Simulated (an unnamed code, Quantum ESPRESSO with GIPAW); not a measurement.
# AgI: NMR parameters from first principles

Wanted: NMR shieldings and quadrupolar couplings for each site of AgI.

Method: DFT, PBEsol, plane-wave PAW (pslibrary 1.0.0 recipes), scalar-relativistic, GIPAW; a patched development version of the program, in Quantum ESPRESSO with GIPAW 8.0dev (patched build).

### 1. Set-up

Symmetry: I-4m2, No. 119, tetragonal system. Conventional cell: a = 4.789 Å, b = 4.789 Å, c = 6.390 Å, α = 90.00°, β = 90.00°, γ = 90.00°. I has 4 Ag at 2.88 Å nearest. Nearest to Ag lie 4 I at 2.88 Å. Farther neighbours and most contacts between anions are not listed.

As a file:

```cif
data_structure
_symmetry_space_group_name_H-M 'I-4m2'
_symmetry_Int_Tables_number 119
_cell_length_a 4.7892
_cell_length_b 4.7892
_cell_length_c 6.3895
_cell_angle_alpha 90.000
_cell_angle_beta 90.000
_cell_angle_gamma 90.000
_cell_volume 146.55
loop_
_atom_site_label
_atom_site_type_symbol
_atom_site_symmetry_multiplicity
_atom_site_Wyckoff_symbol
_atom_site_fract_x
_atom_site_fract_y
_atom_site_fract_z
_atom_site_occupancy
I1 I 2 a 0.00000 0.00000 0.00000 1
Ag1 Ag 2 d 0.50000 0.00000 0.25000 1
```

The cell is a computed entry of the Materials Project; it need not be the form that is stable at ambient conditions.

A relaxation of the atoms beforehand (unnamed code) moved none by more than 0.003 Å.

### 2. Self-consistent run

GIPAW is a response on top of the ground state, so the wavefunctions come first. Their errors pass straight into the induced current, hence the tight threshold. No empty states are asked for: the response is solved without them. The mesh has a spacing of 0.27 Å⁻¹ at most. The PAW files were made with ld1.x from the pslibrary 1.0.0 recipes, with GIPAW reconstruction switched on.

scf.in

```
&control
  calculation = 'scf'
  prefix = 'x'
  outdir = './tmp/'
  pseudo_dir = './'
/
&system
  ibrav = 0
  nat = 2
  ntyp = 2
  ecutwfc = 55
  ecutrho = 330
  nbnd = 9
/
&electrons
  conv_thr = 1.0d-10
  mixing_beta = 0.7
  electron_maxstep = 100
/
ATOMIC_SPECIES
  I 126.904 I.pbesol-n-kjpaw_psl.1.0.0-gipaw.UPF
  Ag 107.868 Ag.pbesol-n-kjpaw_psl.1.0.0-gipaw.UPF
CELL_PARAMETERS angstrom
  -2.39458000 2.39458000 3.19477300
  2.39458000 -2.39458000 3.19477300
  2.39458000 2.39458000 -3.19477300
ATOMIC_POSITIONS crystal
  I 0.00000000 0.00000000 0.00000000
  Ag 0.25000000 0.75000000 0.50000000
K_POINTS automatic
  7 7 7 0 0 0
```

Run with:

```
$ mpirun -np 4 pw.x -nk 4 -in scf.in > scf.out
```

What it wrote:

```text
[...]
as large as its charge; the limit is 4.5
     Functions over the limit replaced by smooth ones with the moment of the charge, as mend_augmentation asks: 1
     This moves results (see INPUT_PW). Waves and levels in the save fit builds from 8.0dev_s219 on
     using ibrav=0 with symmetry is DISCOURAGED, use correct ibrav instead

     bravais-lattice index     =            0
     lattice parameter (alat)  =       8.7978  a.u.
     unit-cell volume          =     494.4875 (a.u.)^3
     number of atoms/cell      =            2
     number of atomic types    =            2
     number of electrons       =        18.00
     number of Kohn-Sham states=            9
     kinetic-energy cutoff     =      55.0000  Ry
     charge density cutoff     =     330.0000  Ry
     scf convergence threshold =      1.0E-10
     mixing beta               =       0.7000
     number of iterations used =            8  plain     mixing
     Exchange-correlation= SLA-PW-PSX-PSC
                           (   1   4  10   8   0   0   0)
[...]
I                 7.00   126.90400     I ( 1.00)
     Ag               11.00   107.86800     Ag( 1.00)

      8 Sym. Ops. (no inversion) found
[...]
number of k points=    40
[...]
Dense  grid:    50031 G-vectors     FFT dimensions: (  54,  54,  54)

     Smooth grid:    27321 G-vectors     FFT dimensions: (  45,  45,  45)

     Initial potential from superposition of free atoms

     starting charge      17.9996, renormalised to      18.0000
     Starting wfcs are   13 randomized atomic wfcs

     Self-consistent Calculation

     iteration #  1     ecut=    55.00 Ry     beta= 0.70
     Davidson diagonalization with overlap
     ethr =  1.00E-02,  avg # of iterations =  1.0

     Threshold (ethr) on eigenvalues was too large:
     Diagonalizing with lowered threshold

     Davidson diagonalization with overlap
     ethr =  1.90E-04,  avg # of iterations =  3.9

     total energy              =    -723.16618227 Ry
     estimated scf accuracy    <       0.02415180 Ry

     iteration #  2     ecut=    55.00 Ry     beta= 0.70
     Davidson diagonalization with overlap
     ethr =  1.34E-04,  avg # of iterations =  2.7

     total energy              =    -723.17381916 Ry
     estimated scf accuracy    <       0.02236067 Ry

     iteration #  3     ecut=    55.00 Ry     beta= 0.70
[...]
total energy              =    -723.17794178 Ry
     estimated scf accuracy    <       0.00016579 Ry

[...]
total energy              =    -723.17814477 Ry
[...]
iteration # 11     ecut=    55.00 Ry     beta= 0.70
     Davidson diagonalization with overlap
     ethr =  2.38E-12,  avg # of iterations =  6.3

     total energy              =    -723.17814477 Ry
     estimated scf accuracy    <          5.9E-10 Ry

     iteration # 12     ecut=    55.00 Ry     beta= 0.70
     Davidson diagonalization with overlap
     ethr =  2.38E-12,  avg # of iterations =  2.0

     End of self-consistent calculation
     [one-electron energies left out]

!    total energy              =    -723.17814477 Ry
     total all-electron energy =    -24854.248331 Ry
     estimated scf accuracy    <          7.5E-11 Ry

     The total energy is the sum of the following terms:
     one-electron contribution =     -32.38846005 Ry
     hartree contribution      =      31.95804586 Ry
     xc contribution           =     -37.80103336 Ry
     ewald contribution        =     -71.96452799 Ry
     one-center paw contrib.   =    -612.98216924 Ry

     convergence has been achieved in  12 iterations
[...]
JOB DONE.
```

It converged in 12 cycles to an estimated accuracy of 7e-11 Ry, on 40 irreducible k-points.

### 3. GIPAW: job nmr

The job finds the current that a weak uniform field induces (applied as a long wave, q_gipaw) and the field that this current makes at each nucleus. On atoms with p or d valence electrons much of the paramagnetic part arises close to the nucleus, where the PAW partial waves rebuild the true states. pawproj makes the reconstruction use the PAW data sets' own projectors.

nmr.in

```
&inputgipaw
  job = 'nmr'
  prefix = 'x'
  tmp_dir = './tmp/'
  restart_mode = 'from_scratch'
  verbosity = 'low'
  q_gipaw = 0.01
  spline_ps = .true.
  conv_threshold = 1.0d-14
  use_nmr_macroscopic_shape = .false.
  pawproj(1) = .true.
  pawproj(2) = .true.
/
```

Run with:

```
$ mpirun -np 4 gipaw.x -in nmr.in > nmr.out
```

What it wrote:

```text
[banner, memory and clock lines left out]
[a note of our patched build left out]

     Parallelizing q-star over 1 images

     IMPORTANT: XC functional enforced from input :
     Exchange-correlation= PBESOL
                           (   1   4  10   8   0   0   0)
     Any further DFT definition will be discarded
     Please, verify this is what you really want

     In I.pbesol-n-kjpaw_psl.1.0.0-gipaw.UPF the largest augmentation function (projectors 1 and 4, L = 1) is 6.5 times
     as large as its charge; the limit is 4.5
     Functions over the limit replaced by smooth ones with the moment of the charge, as in the saved run: 1

[...]
alpha_pv=     25.1064 eV

     spline_ps is .false., expect some extrapolation errors

     q-space interpolation up to    66.00 Rydberg

     GIPAW job: nmr
     NMR macroscopic correction: no
[...]
Computing the magnetic susceptibility     isolve=0    ethr=  0.1000E-13
     Starting from scratch
     k-point #    1 of    40      pool #  1
[...]
End of magnetic susceptibility calculation

     f-sum rule (1st term):
           -16.8577          0.0000         -0.0000
             0.0000        -16.8577          0.0000
            -0.0000          0.0000        -16.8591

     f-sum rule (2nd term):
            -0.0038         -0.0000         -0.0000
            -0.0000         -0.0038          0.0000
             0.0000          0.0000         -0.0033

     f-sum rule (should be   -16.8476):
           -16.8615          0.0000         -0.0000
             0.0000        -16.8615          0.0000
            -0.0000          0.0000        -16.8624

[... susceptibilities left out ...]
     Contributions to the NMR chemical shifts: -------------------------------

     Macroscopic shape contribution in ppm:                    0.00
             0.0000          0.0000          0.0000
             0.0000          0.0000          0.0000
             0.0000          0.0000          0.0000

     Core contribution in ppm:

     Atom  1  I   pos: (  0.000000  0.000000  0.000000)  core sigma:        5695.55
     Atom  2  Ag  pos: (  0.514344  0.000000  0.343111)  core sigma:        4672.98

     Bare contribution in ppm:

     Atom  1  I   pos: (  0.000000  0.000000  0.000000)  bare sigma:          47.08
[...]
Atom  2  Ag  pos: (  0.514344  0.000000  0.343111)  bare sigma:          33.88
[...]
Diamagnetic contribution in ppm:

     Atom  1  I   pos: (  0.000000  0.000000  0.000000)  dia sigma:          -1.93
[...]
Atom  2  Ag  pos: (  0.514344  0.000000  0.343111)  dia sigma:          61.92
[...]
Paramagnetic contribution in ppm:

     Atom  1  I   pos: (  0.000000  0.000000  0.000000)  para sigma:       -2080.38
[...]
Atom  2  Ag  pos: (  0.514344  0.000000  0.343111)  para sigma:        -559.66
[...]
Paramagnetic US occ-occ contribution in ppm:

     Atom  1  I   pos: (  0.000000  0.000000  0.000000)  para_oo sigma:         -10.65
[...]
Atom  2  Ag  pos: (  0.514344  0.000000  0.343111)  para_oo sigma:           2.49
[...]
Paramagnetic US L_R Q_R contribution in ppm:

     Atom  1  I   pos: (  0.000000  0.000000  0.000000)  para_lq sigma:         886.33
[...]
Atom  2  Ag  pos: (  0.514344  0.000000  0.343111)  para_lq sigma:       -1335.15
[...]
Total NMR chemical shifts in ppm: ---------------------------------------
     (adopting the Simpson convention for anisotropy and asymmetry)-----------

     Atom  1  I   pos: (  0.000000  0.000000  0.000000)  Total sigma:        4536.00
          4532.7878         -0.0000          0.0000
            -0.0000       4532.7878          0.0000
             0.0000         -0.0000       4542.4285

     I       1    anisotropy:      9.64    eta:    0.0000
[...]
Atom  2  Ag  pos: (  0.514344  0.000000  0.343111)  Total sigma:        2876.46
          2900.0929         -0.0000          0.0000
            -0.0000       2900.0929         -0.0000
             0.0000         -0.0000       2829.1835

     Ag      2    anisotropy:    -70.91    eta:    0.0000
[...]
```

The f-sum rule is met to 0.015 of 16.8 (0.09 %). Converged shieldings require that this miss be small, but a small miss does not prove them. This build smooths some augmentation functions of the files as it reads them, which, it says, moves results; by how much was not measured here.

From the symmetric part of each tensor, with principal values σ11 ≤ σ22 ≤ σ33: σ_iso is their mean, the span is σ33 − σ11 and the skew 3(σ_iso − σ22)/span. (gipaw.x prints an anisotropy in another convention.)

```tsv
site	atom no.	atoms in cell	σ_iso (ppm)	span (ppm)	skew
I	1	1	4536	10	1.00
Ag	2	1	2876	71	-1.00
```

The macroscopic shape term is switched off. For a spherical sample the valence susceptibility of this run would add about 14 ppm to every site, a rough estimate, since the susceptibility converges slowly and lacks part of the PAW terms. Differences within the crystal don't depend on it, but shieldings of different compounds can't be compared to better than about that much without it.

An axis of order three or more runs through I and Ag, so two principal values coincide and the skew is ±1. In this run the largest span is that of Ag (site symmetry -4m2), with principal values 2829, 2900 and 2900 ppm.

How the isotropic values are made up (ppm). The core part is that of the free atom's core; bare is the current of the smooth valence states; the last two are what the PAW spheres add to the diamagnetic and the paramagnetic current:

```tsv
site	core	bare	reconstruction, dia	reconstruction, para
I	5695.6	47.1	-1.9	-1204.7
Ag	4673.0	33.9	61.9	-1892.3
```

### 4. Quadrupolar couplings

127I has a quadrupole moment, which couples to the field gradient and broadens the lines. The gradient is a property of the ground-state density and needs no response; it is taken from a second code that counts the whole PAW charge. C_Q = eQV_zz/h, with Q = -0.68822 barn for 127I.

This step: DFT, PBEsol, plane-wave PAW, default files (PAW set soft_2), scalar-relativistic, field gradients (unnamed code), on the same atoms.

input.yaml

```yaml
crystal:
  lattice:
    - [-2.39458, 2.39458, 3.194773]
    - [2.39458, -2.39458, 3.194773]
    - [2.39458, 2.39458, -3.194773]
  atoms:
    - { symbol: I, position: [0.0, 0.0, 0.0] }
    - { symbol: Ag, position: [0.25, 0.75, 0.5] }
kpoints:
  mp_grid: { grid: [7, 7, 7] }
scf:
  occupations: { method: fixed }
hamiltonian:
  xc: pbesol
output:
  forces: false
  stress: false
  efg: { quadrupole_moments_barn: { I: -0.68822 } }
```

Run with:

```
$ dft run input.yaml --threads 4 --pin off --max-ram 8192MiB --backend cpu --events-out ev --progress --plain --runs-dir out
```

What it wrote:

```text
[... set-up, SCF cycles and energies left out ...]
--- PAW observables at the nuclei: V_zz in 10²¹ V/m², potentials from the cell's mean, atoms counted from 1 ---
  atom   1  I  V_zz =    -3.573085   η = 0.0000   by run symmetry: allowed   C_q = +59.4600 MHz
  atom   2  Ag V_zz =    +0.931721   η = 0.0000   by run symmetry: allowed
[the lines on potentials at the nuclei are left out]
```

Run time: 1.6 s. Hardware: 4 threads; peak memory 0.42 GiB; 5.2 s of CPU time.

The same from gipaw.x, job efg, which warns that it leaves out the neighbours' augmentation charge. V_zz in 10²¹ V/m²:

```tsv
site	unnamed code	gipaw.x	η_Q, first	η_Q, second
I	-3.573	-3.585	0.00	0.00
Ag	0.932	0.932	0.00	0.00
```

Gradients over 0.05 agree within 1 %.

Among nuclei of half-integer spin the second-order effect is largest for 127I on I (spin 5/2, C_Q 59.46 MHz): at 9.4 T it moves the centre of gravity of the MAS line by -3263 ppm from δ_iso, and by a quarter of that at twice the field, by δ_Q = −(3/40)(C_Q/ν0)²(1 + η²/3)[I(I+1) − 3/4]/[I²(2I−1)²] × 10⁶ ppm with ν0 = 80.6 MHz. A line so broad is out of reach of MAS and is recorded static.

### 5. NMR parameters by site

Covalently bonded atoms count as neighbours within 1.18 times the sum of their radii. Otherwise a cation's neighbours lie within 1.2 times its shortest bond (1.3 for large cations, each anion's radius taken off where they differ), and an anion's are the cations that count it.

```tsv
site	atom no.	atoms in cell	surroundings	bonds (Å)	σ_iso (ppm)	C_Q (MHz)	η_Q
I	1	1	bound to Ag4	2.878	4536	59.5	0.00
Ag	2	1	AgI4	2.878	2876	-	-
```

Simulated spectrum: 127I static powder, 9.4 T (80.6 MHz), central transition to second order, lines broadened by 340 ppm; the axis counts ppm from the isotropic position of I, as −Δσ; rigid lattice, with dipolar and J couplings and satellite transitions left out.

offset (ppm), intensity and a bar:
```
     8161       0.00 
     7507       0.00 
     6853       0.01 
     6199       0.42 #############
     5998       0.71 #####################
     5595       0.41 ############
     4941       0.27 ########
     4287       0.22 #######
     3684       0.19 ######
     3030       0.17 #####
     2376       0.16 #####
     1772       0.15 #####
     1118       0.14 ####
      464       0.14 ####
     -190       0.17 #####
     -794       0.18 #####
    -1448       0.18 #####
    -2102       0.18 #####
    -2706       0.18 #####
    -3360       0.18 #####
    -4014       0.19 ######
    -4617       0.19 ######
    -5271       0.20 ######
    -5925       0.21 ######
    -6579       0.22 ######
    -7183       0.23 #######
    -7837       0.25 #######
    -8491       0.28 ########
    -9095       0.32 #########
    -9749       0.39 ############
   -10403       0.61 ##################
   -10755       1.00 ##############################
   -11006       0.43 #############
   -11661       0.01 
   -12315       0.00 
   -12918       0.00
```

Most prominent maxima (ppm: height): 5998: 0.71, -10755: 1.00.

Simulated spectrum: 109Ag static powder, 11.7 T (23.3 MHz), lines broadened by 3 ppm; the axis counts ppm from the isotropic position of Ag, as −Δσ; rigid lattice, with dipolar and J couplings left out.

offset (ppm), intensity and a bar:
```
     62.1       0.00 
     59.0       0.00 
     55.9       0.00 
     52.7       0.00 
     49.9       0.01 
     46.7       0.09 ###
     43.6       0.14 ####
     40.7       0.15 ####
     37.6       0.15 #####
     34.5       0.16 #####
     31.6       0.16 #####
     28.5       0.16 #####
     25.4       0.17 #####
     22.3       0.18 #####
     19.4       0.18 #####
     16.3       0.19 ######
     13.1       0.20 ######
     10.3       0.20 ######
      7.1       0.21 ######
      4.0       0.23 #######
      1.1       0.24 #######
     -2.0       0.26 ########
     -5.1       0.28 ########
     -8.2       0.31 #########
    -11.1       0.34 ##########
    -14.2       0.39 ############
    -17.3       0.48 ##############
    -20.2       0.68 ####################
    -22.6       1.00 ##############################
    -23.4       0.93 ############################
    -26.5       0.08 ##
    -29.4       0.02 #
    -32.5       0.01 
    -35.6       0.00 
    -38.5       0.00
```

Most prominent maxima (ppm: height): -22.6: 1.00.

### 6. What came out

```yaml
127i_shielding_without_shape_term: 4536 ppm
127i_size_of_c_q: 59.46 MHz
109ag_shielding_without_shape_term: 2876 ppm
```

**Reading.** 127I has one site (bound to Ag4), with isotropic shielding 4536 ppm (shape term left out) and C_Q 59.46 MHz. A shift needs a reference, δ = σ_ref − σ, fixed on measured compounds; for 127I of this kind at this level too few were at hand, or they scattered too widely about a line, so none is given. No sound run at another cutoff or mesh is at hand, so convergence rests on the f-sum rule and on experience with these files. Spin-orbit coupling is missing, which matters for I; it can also move field gradients at such atoms, by some per cent and up to a factor of two. The scalar-relativistic files are used with non-relativistic response operators, which weighs most on the heavy atoms' own shieldings. This build of gipaw.x prints that it is not audited and that its numbers are no references by themselves. It also reports spline_ps as false although the input sets it; why was not traced. Without spin-orbit coupling, gradients at and beside the heavy atoms are unsure.

[Banner, clock, file and message-heading lines were taken out of the pw.x and gipaw.x logs.]

[Logs are printed without paths, hosts, clocks, repeated set-up lines and the standing remarks that a program may print on its own settings, such as how far it seeks lower states.]

[Hosts, paths, dates, database ids (printed as entryN), source tags and the programs' standing remarks are cut or masked in the printed files.]

[Where no reference line passes its bar on scatter, no shift is given, so a measured shift of this compound may stand uncompared.]
